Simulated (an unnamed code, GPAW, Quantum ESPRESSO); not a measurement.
# CaS: valence-band photoemission, part 5 of 10

What would valence photoemission of CaS look like, and what sets its shape?

unnamed code, Quantum ESPRESSO 7.5 and GPAW 26.7.0; DFT, PBE, plane-wave PAW, default files, scalar-relativistic (the session's first sound run).

So far. Step 4 (With LDA): At this level the gap is 2.14 eV on the path. Step 7 (Quantum ESPRESSO: self-consistent run): At this level the gap is 2.35 eV on the k-mesh of the self-consistent run, which can miss the band edges.

The database entry behind the starting cell differs from later determinations by our own check (0.1 to 0.3 % short, probably kX units), so it need not match the best structure at ambient conditions.

## (8) Quantum ESPRESSO: denser mesh

Level of this step: DFT, PBE, plane waves, ultrasoft GBRV pseudopotentials, scalar-relativistic (Quantum ESPRESSO).

The levels for the density of states are solved on the fixed potential, without another SCF cycle.

Contents of nscf.in:

```
&control
  calculation = 'nscf'
  prefix = 'pes'
  outdir = './tmp'
  pseudo_dir = './pp'
  verbosity = 'high'
/
&system
  ibrav = 0
  nat = 2
  ntyp = 2
  ecutwfc = 40.0
  ecutrho = 200.0
  occupations = 'smearing'
  nbnd = 16
  smearing = 'fd'
  degauss = 0.00147
/
&electrons
  conv_thr = 1.2e-08
  mixing_beta = 0.5
  electron_maxstep = 120
  diago_full_acc = .true.
/
ATOMIC_SPECIES
Ca 40.0780 ca_pbe_v1.uspp.F.UPF
S 32.0600 s_pbe_v1.4.uspp.F.UPF
CELL_PARAMETERS angstrom
 0.000000000 2.843000000 2.843000000
 2.843000000 0.000000000 2.843000000
 2.843000000 2.843000000 0.000000000
ATOMIC_POSITIONS crystal
Ca 0.000000000 0.000000000 0.000000000
S 0.500000000 0.500000000 0.500000000
K_POINTS automatic
14 14 14 0 0 0
```

Command:

```
$ OMP_NUM_THREADS=1 mpirun -n 4 pw.x -nk 4 -in nscf.in > nscf.out
```

Output:

```text
[banner, memory and clock lines left out]
Program PWSCF v.7.5 starts

          URL

     Atomic positions and unit cell read from directory:
     ./tmp/pes.save/

     Message from routine setup:
     using ibrav=0 with symmetry is DISCOURAGED, use correct ibrav instead

     G-vector sticks info

     bravais-lattice index     =            0
     lattice parameter (alat)  =       7.5979  a.u.
     unit-cell volume          =     310.1396 (a.u.)^3
     number of atoms/cell      =            2
     number of atomic types    =            2
     number of electrons       =        16.00
     number of Kohn-Sham states=           16
     kinetic-energy cutoff     =      40.0000  Ry
     charge density cutoff     =     200.0000  Ry
     Exchange-correlation=  SLA  PW   PBX  PBC
                           (   1   4   3   4   0   0   0)

     celldm(1)=   7.597850  celldm(2)=   0.000000  celldm(3)=   0.000000
     celldm(4)=   0.000000  celldm(5)=   0.000000  celldm(6)=   0.000000

     crystal axes: (cart. coord. in units of alat)
               a(1) = (   0.000000   0.707107   0.707107 )
               a(2) = (   0.707107   0.000000   0.707107 )
               a(3) = (   0.707107   0.707107   0.000000 )

     reciprocal axes: (cart. coord. in units 2 pi/alat)
               b(1) = ( -0.707107  0.707107  0.707107 )
               b(2) = (  0.707107 -0.707107  0.707107 )
               b(3) = (  0.707107  0.707107 -0.707107 )

     PseudoPot. # 1 for Ca read from file:
     ./pp/ca_pbe_v1.uspp.F.UPF
     Pseudo is Ultrasoft + core correction, Zval = 10.0
     Generated by new atomic code, or converted to UPF format
     Using radial grid of  845 points,  6 beta functions with:
                l(1) =   0
                l(2) =   0
                l(3) =   1
                l(4) =   1
                l(5) =   2
                l(6) =   2
     Q(r) pseudized with  8 coefficients,  rinner =    1.500   1.500   1.500
                                                       1.500   1.500

     PseudoPot. # 2 for S  read from file:
     ./pp/s_pbe_v1.4.uspp.F.UPF
     Pseudo is Ultrasoft + core correction, Zval =  6.0
     Generated by new atomic code, or converted to UPF format
     Using radial grid of  907 points,  6 beta functions with:
                l(1) =   0
                l(2) =   0
                l(3) =   1
                l(4) =   1
                l(5) =   2
                l(6) =   2
     Q(r) pseudized with  8 coefficients,  rinner =    1.300   1.300   1.300
                                                       1.300   1.300

     atomic species   valence    mass     pseudopotential
     Ca               10.00    40.07800     Ca( 1.00)
     S                 6.00    32.06000     S ( 1.00)

     48 Sym. Ops., with inversion, found

                                    s                        frac. trans.

      isym =  1     identity

 cryst.   s( 1) = (     1          0          0      )
                  (     0          1          0      )
                  (     0          0          1      )

 cart.    s( 1) = (  1.0000000 -0.0000000  0.0000000 )
                  ( -0.0000000  1.0000000  0.0000000 )
                  ( -0.0000000  0.0000000  1.0000000 )

      isym =  2     180 deg rotation - cart. axis [0,0,1]

 cryst.   s( 2) = (     0          1         -1      )
                  (     1          0         -1      )
                  (     0          0         -1      )

 cart.    s( 2) = ( -1.0000000  0.0000000  0.0000000 )
                  (  0.0000000 -1.0000000  0.0000000 )
                  (  0.0000000 -0.0000000  1.0000000 )

      isym =  3     180 deg rotation - cart. axis [0,1,0]

 cryst.   s( 3) = (     0         -1          1      )
                  (     0         -1          0      )
                  (     1         -1          0      )

 cart.    s( 3) = ( -1.0000000 -0.0000000 -0.0000000 )
                  (  0.0000000  1.0000000 -0.0000000 )
                  (  0.0000000  0.0000000 -1.0000000 )

      isym =  4     180 deg rotation - cart. axis [1,0,0]

 cryst.   s( 4) = (    -1          0          0      )
                  (    -1          0          1      )
                  (    -1          1          0      )

 cart.    s( 4) = (  1.0000000  0.0000000 -0.0000000 )
                  ( -0.0000000 -1.0000000 -0.0000000 )
                  ( -0.0000000 -0.0000000 -1.0000000 )

      isym =  5     180 deg rotation - cart. axis [1,1,0]

 cryst.   s( 5) = (    -1          0          1      )
[...]
cart.    s( 5) = ( -0.0000000  1.0000000 -0.0000000 )
[...]
isym =  6     180 deg rotation - cart. axis [1,-1,0]

 cryst.   s( 6) = (     0         -1          0      )
[...]
cart.    s( 6) = (  0.0000000 -1.0000000 -0.0000000 )
[...]
isym =  7      90 deg rotation - cart. axis [0,0,-1]

 cryst.   s( 7) = (     0          1          0      )
[...]
cart.    s( 7) = (  0.0000000  1.0000000  0.0000000 )
[...]
isym =  8      90 deg rotation - cart. axis [0,0,1]

 cryst.   s( 8) = (     1          0         -1      )
[...]
cart.    s( 8) = ( -0.0000000 -1.0000000  0.0000000 )
[...]
isym =  9     180 deg rotation - cart. axis [1,0,1]

 cryst.   s( 9) = (    -1          1          0      )
[...]
cart.    s( 9) = (  0.0000000  0.0000000  1.0000000 )
[...]
isym = 10     180 deg rotation - cart. axis [-1,0,1]

 cryst.   s(10) = (     0          0         -1      )
[...]
cart.    s(10) = ( -0.0000000  0.0000000 -1.0000000 )
[...]
isym = 11      90 deg rotation - cart. axis [0,1,0]

 cryst.   s(11) = (     0          0          1      )
[...]
cart.    s(11) = ( -0.0000000 -0.0000000  1.0000000 )
[...]
isym = 12      90 deg rotation - cart. axis [0,-1,0]

 cryst.   s(12) = (     1         -1          0      )
[...]
cart.    s(12) = (  0.0000000 -0.0000000 -1.0000000 )
[...]
isym = 13     180 deg rotation - cart. axis [0,1,1]

 cryst.   s(13) = (     1          0          0      )
[...]
cart.    s(13) = ( -1.0000000  0.0000000 -0.0000000 )
[...]
isym = 14     180 deg rotation - cart. axis [0,1,-1]

 cryst.   s(14) = (    -1          0          0      )
[...]
cart.    s(14) = ( -1.0000000 -0.0000000  0.0000000 )
[...]
isym = 15      90 deg rotation - cart. axis [-1,0,0]

[...]
k = 0.1010 0.1010-0.1010 (  1327 PWs)   bands (ev):

   -33.1236 -14.1339 -14.1036 -14.1036  -5.1168   5.2559   5.7932   5.7932
    10.2466  10.5372  10.5372  11.2207  11.3641  11.3641  17.0403  18.6270

     occupation numbers
     1.0000   1.0000   1.0000   1.0000   1.0000   1.0000   1.0000   1.0000
     0.0000   0.0000   0.0000   0.0000   0.0000   0.0000   0.0000   0.0000

          k = 0.1515 0.1515-0.1515 (  1330 PWs)   bands (ev):

   -33.1213 -14.1684 -14.1063 -14.1063  -4.9621   4.5795   5.5359   5.5359
    10.3059  10.8589  10.8589  11.9376  11.9376  12.0172  16.6669  17.9176

     occupation numbers
     1.0000   1.0000   1.0000   1.0000   1.0000   1.0000   1.0000   1.0000
     0.0000   0.0000   0.0000   0.0000   0.0000   0.0000   0.0000   0.0000

          k = 0.2020 0.2020-0.2020 (  1338 PWs)   bands (ev):

[...]
occupation numbers
[...]
k = 0.2525 0.2525-0.2525 (  1335 PWs)   bands (ev):

[...]
occupation numbers
[...]
k = 0.3030 0.3030-0.3030 (  1326 PWs)   bands (ev):

[...]
occupation numbers
[...]
k =-0.3536-0.3536 0.3536 (  1350 PWs)   bands (ev):

[...]
occupation numbers
[...]
k = 0.1010-0.0000 0.0000 (  1323 PWs)   bands (ev):

[...]
occupation numbers
[...]
k = 0.1515 0.0505-0.0505 (  1331 PWs)   bands (ev):

[...]
occupation numbers
[...]
k = 0.2020 0.1010-0.1010 (  1333 PWs)   bands (ev):

[...]
occupation numbers
[...]
k = 0.2525 0.1515-0.1515 (  1332 PWs)   bands (ev):

[...]
occupation numbers
[...]
k = 0.3030 0.2020-0.2020 (  1331 PWs)   bands (ev):

[...]
occupation numbers
[...]
k = 0.3536 0.2525-0.2525 (  1325 PWs)   bands (ev):

[...]
occupation numbers
[...]
k =-0.3030-0.4041 0.4041 (  1333 PWs)   bands (ev):

[...]
occupation numbers
[...]
k =-0.2525-0.3536 0.3536 (  1333 PWs)   bands (ev):

[...]
occupation numbers
[...]
k =-0.2020-0.3030 0.3030 (  1321 PWs)   bands (ev):

[...]
k =-0.1515-0.2525 0.2525 (  1334 PWs)   bands (ev):

[...]
k =-0.1010-0.2020 0.2020 (  1339 PWs)   bands (ev):

[...]
k =-0.0505-0.1515 0.1515 (  1332 PWs)   bands (ev):

[...]
k = 0.0000-0.1010 0.1010 (  1331 PWs)   bands (ev):

[...]
k = 0.2020-0.0000 0.0000 (  1327 PWs)   bands (ev):

[...]
k = 0.2525 0.0505-0.0505 (  1327 PWs)   bands (ev):

[...]
k = 0.3030 0.1010-0.1010 (  1337 PWs)   bands (ev):

[...]
k = 0.3536 0.1515-0.1515 (  1328 PWs)   bands (ev):

[...]
k = 0.4041 0.2020-0.2020 (  1324 PWs)   bands (ev):

[...]
k =-0.2525-0.4546 0.4546 (  1328 PWs)   bands (ev):

[...]
k =-0.2020-0.4041 0.4041 (  1327 PWs)   bands (ev):

[...]
k =-0.1515-0.3536 0.3536 (  1324 PWs)   bands (ev):

[...]
k =-0.1010-0.3030 0.3030 (  1331 PWs)   bands (ev):

[...]
k =-0.0505-0.2525 0.2525 (  1332 PWs)   bands (ev):

[...]
k =-0.0000-0.2020 0.2020 (  1337 PWs)   bands (ev):

[...]
k = 0.3030-0.0000 0.0000 (  1327 PWs)   bands (ev):

[...]
k = 0.3536 0.0505-0.0505 (  1324 PWs)   bands (ev):

[...]
k =-0.2020-0.5051 0.5051 (  1322 PWs)   bands (ev):

[...]
k =-0.1515-0.4546 0.4546 (  1323 PWs)   bands (ev):

[...]
k =-0.1010-0.4041 0.4041 (  1322 PWs)   bands (ev):

[...]
k = 0.4041-0.0000 0.0000 (  1323 PWs)   bands (ev):

[...]
k = 0.0000-0.4041 0.4041 (  1326 PWs)   bands (ev):

[...]
k = 0.5556 0.0505-0.0505 (  1325 PWs)   bands (ev):

[...]
k = 0.0000-0.5051 0.5051 (  1308 PWs)   bands (ev):

[...]
k = 0.6061-0.0000 0.0000 (  1330 PWs)   bands (ev):

[...]
k =-0.7071 0.0000 0.0000 (  1298 PWs)   bands (ev):

[...]
k = 0.2020 0.1010 0.0000 (  1328 PWs)   bands (ev):

[...]
k = 0.2525 0.1515-0.0505 (  1336 PWs)   bands (ev):

[...]
k = 0.3030 0.2020-0.1010 (  1331 PWs)   bands (ev):

[...]
k = 0.3536 0.2525-0.1515 (  1322 PWs)   bands (ev):

[...]
k = 0.3030 0.1010 0.0000 (  1332 PWs)   bands (ev):

[...]
k = 0.3536 0.1515-0.0505 (  1330 PWs)   bands (ev):

[...]
k = 0.4041 0.2020-0.1010 (  1322 PWs)   bands (ev):

[...]
k = 0.4041 0.1010-0.0000 (  1324 PWs)   bands (ev):

[...]
k = 0.4546 0.1515-0.0505 (  1317 PWs)   bands (ev):

[...]
k = 0.5051 0.1010 0.0000 (  1320 PWs)   bands (ev):

[...]
k = 0.0000-0.4041 0.5051 (  1320 PWs)   bands (ev):

[...]
k = 0.0000-0.5051 0.6061 (  1320 PWs)   bands (ev):

[...]
k =-0.7071 0.1010 0.0000 (  1320 PWs)   bands (ev):

[...]
k = 0.4041 0.2020 0.0000 (  1324 PWs)   bands (ev):

[...]
k =-0.1010-0.4041 0.6061 (  1320 PWs)   bands (ev):

[...]
k =-0.0505-0.3536 0.5556 (  1322 PWs)   bands (ev):

[...]
k =-0.0000-0.3030 0.5051 (  1327 PWs)   bands (ev):

[...]
occupation numbers
[...]
k =-0.1010-0.5051 0.7071 (  1327 PWs)   bands (ev):

[...]
occupation numbers
[...]
k =-0.0505-0.4546 0.6566 (  1317 PWs)   bands (ev):

[...]
occupation numbers
[...]
k =-0.0000-0.4041 0.6061 (  1320 PWs)   bands (ev):

[...]
occupation numbers
[...]
k =-0.7071 0.2020-0.0000 (  1316 PWs)   bands (ev):

[...]
occupation numbers
[...]
k =-0.1010-0.4041 0.7071 (  1324 PWs)   bands (ev):

[...]
occupation numbers
[...]
k =-0.0505-0.3536 0.6566 (  1324 PWs)   bands (ev):

   -33.1107 -14.1968 -14.1842 -14.1534  -4.5084   4.1150   4.3174   4.6541
    10.9223  10.9388  12.1953  12.5588  12.8536  15.4309  15.6370  16.3492

     occupation numbers
     1.0000   1.0000   1.0000   1.0000   1.0000   1.0000   1.0000   1.0000
     0.0000   0.0000   0.0000   0.0000   0.0000   0.0000   0.0000   0.0000

          k =-0.7071 0.3030-0.0000 (  1328 PWs)   bands (ev):

   -33.1105 -14.1961 -14.1795 -14.1601  -4.5179   4.1577   4.4431   4.5570
    10.4029  11.4030  12.0648  12.5436  12.8885  14.9120  16.1737  16.5469

     occupation numbers
     1.0000   1.0000   1.0000   1.0000   1.0000   1.0000   1.0000   1.0000
     0.0000   0.0000   0.0000   0.0000   0.0000   0.0000   0.0000   0.0000

     the Fermi energy is     7.8098 ev
     (compare with:     7.8104 eV, computed in scf)

     XML data file, pseudopotentials, collected wavefunctions

```

(Continued in part 6 of 10.)

[Logs are printed without paths, hosts, clocks, repeated set-up lines and the standing remarks that a program may print on its own settings, such as how far it seeks lower states.]

[Hosts, paths, dates, database ids (printed as entryN), source tags and the programs' standing remarks are cut or masked in the printed files.]

[Maps of the electrostatic potential energy from the unnamed code leave out the sawtooth potential of an applied field or a dipole correction, so their vacuum need not be flat; work functions include it.]

[Peak lists hold at most the 14 tallest peaks of each spectrum; further lines can be left out.]
